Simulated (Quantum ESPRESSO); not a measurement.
Entries from a set of simulations; values are calculated unless marked as measured.

**Li2O (Fm-3m): from the cell to the phonon bands**

The structure is cubic, space group Fm-3m (No. 225). The conventional cell has a = 4.491 Å, b = 4.491 Å, c = 4.491 Å, α = 90.00°, β = 90.00°, γ = 90.00°. Nearest to Li lie 4 O at 1.94 Å. O has 8 Li at 1.94 Å nearest. Farther neighbours and most contacts between anions are not listed.

```
CELL_PARAMETERS angstrom
-2.24554 0.00000 2.24554
0.00000 2.24554 2.24554
-2.24554 2.24554 0.00000
ATOMIC_POSITIONS crystal
Li 0.75000 0.75000 0.75000
Li 0.25000 0.25000 0.25000
O 0.00000 0.00000 0.00000
```

| Quantity | Value |
| --- | --- |
| method | DFT LDA, scalar-relativistic, plane waves, PseudoDojo norm-conserving pseudopotentials |
| program | Quantum ESPRESSO 7.5 |
| settings of one run | cutoff 92 Ry, 8×8×8 k-mesh, fixed occupations, response threshold 1.00e-18, field response on, 4×4×4 q-mesh |
| notes | These are harmonic frequencies at zero temperature: anharmonic shifts and linewidths and thermal expansion are left out. |
| space group after relaxation | Fm-3m |
| volume per atom | 7.55 Å³ |
| gap on the k-mesh | 4.98 eV |
| highest optical zone-centre mode (no LO-TO term) | 562.8 cm⁻¹ |
| lowest optical zone-centre mode | 481.1 cm⁻¹ |
| highest mode moved by the LO-TO term | 741.9 cm⁻¹ |
| mean high-frequency dielectric constant | 2.90 |
| largest Born charge in size (third of the trace) | 1.78 e |
| mean static dielectric constant | 6.89 |
| q mesh | 4×4×4 |
| lowest mode on the q mesh (acoustic ones at the zone centre apart) | 193.1 cm⁻¹ |
| zero-point energy per atom | 85.2 meV |
| heat capacity at 300 K | 16.9 J/(mol atoms K) |
| vibrational entropy at 300 K | 11.4 J/(mol atoms K) |
| imaginary modes on the q mesh | none |

Li2O (Fm-3m) is dynamically stable on the 4×4×4 mesh; its spectrum reaches 757 cm⁻¹. At the LDA level the optical modes of Li2O (Fm-3m) at the zone centre (no LO-TO term) run from 481 to 563 cm⁻¹.

Measured cost of this study's runs, whether or not they are used above (LDA, Li2O, 3 atoms), on shared hosts:

| program | run | k-mesh | cutoff | q-mesh | hardware | runs | wall time |
| --- | --- | --- | --- | --- | --- | --- | --- |
| Quantum ESPRESSO's pw.x | SCF | 6×6×6 | 92 Ry | – | 4 MPI ranks of Arm Neoverse V1 | 1 | 2.4 s |
| Quantum ESPRESSO's pw.x | cell relaxation | 8×8×8 | 110 Ry | – | 4 MPI ranks of Arm Neoverse V1 | 1 | 24 s |
| Quantum ESPRESSO's pw.x | SCF | 8×8×8 | 92 Ry | – | 4 MPI ranks of Arm Neoverse V1 | 3 | 3.7 to 4.2 s each |
| Quantum ESPRESSO's ph.x | phonons by linear response | 8×8×8 | 92 Ry | 4×4×4 | 4 MPI ranks of Arm Neoverse V1 | 1 | 28 min |
| Quantum ESPRESSO's q2r.x | real-space force constants | 8×8×8 | 92 Ry | 4×4×4 | 1 thread of Arm Neoverse V1 | 1 | 0.48 s |
| Quantum ESPRESSO's matdyn.x | phonon dispersion | 8×8×8 | 92 Ry | 4×4×4 | 1 thread of Arm Neoverse V1 | 3 | 0.48 to 0.5 s each |
| Quantum ESPRESSO's matdyn.x | phonon density of states | 8×8×8 | 92 Ry | 4×4×4 | 1 thread of Arm Neoverse V1 | 1 | 20 s |
| Quantum ESPRESSO's dynmat.x | zone-centre modes, IR and Raman | 8×8×8 | 92 Ry | – | 1 thread of Arm Neoverse V1 | 3 | 0.45 s each |
| Quantum ESPRESSO's dynmat.x | zone-centre modes, IR and Raman (altered settings) | 8×8×8 | 92 Ry | – | 1 thread of Arm Neoverse V1 | 1 | 0.45 s |
| Quantum ESPRESSO's ph.x | phonons by linear response | 8×8×8 | 92 Ry | – | 4 MPI ranks of Arm Neoverse V1 | 2 | 63 to 66 s each |

Each time is that of one step. Some steps read the files of earlier runs, which need not all be listed here.

[Host names and launcher messages were left out of these logs when they were recorded.]

[Logs are printed without paths, hosts, clocks, repeated set-up lines and the standing remarks that a program may print on its own settings, such as how far it seeks lower states.]

[Hosts, paths, dates, database ids (printed as entryN), source tags and the programs' standing remarks are cut or masked in the printed files.]
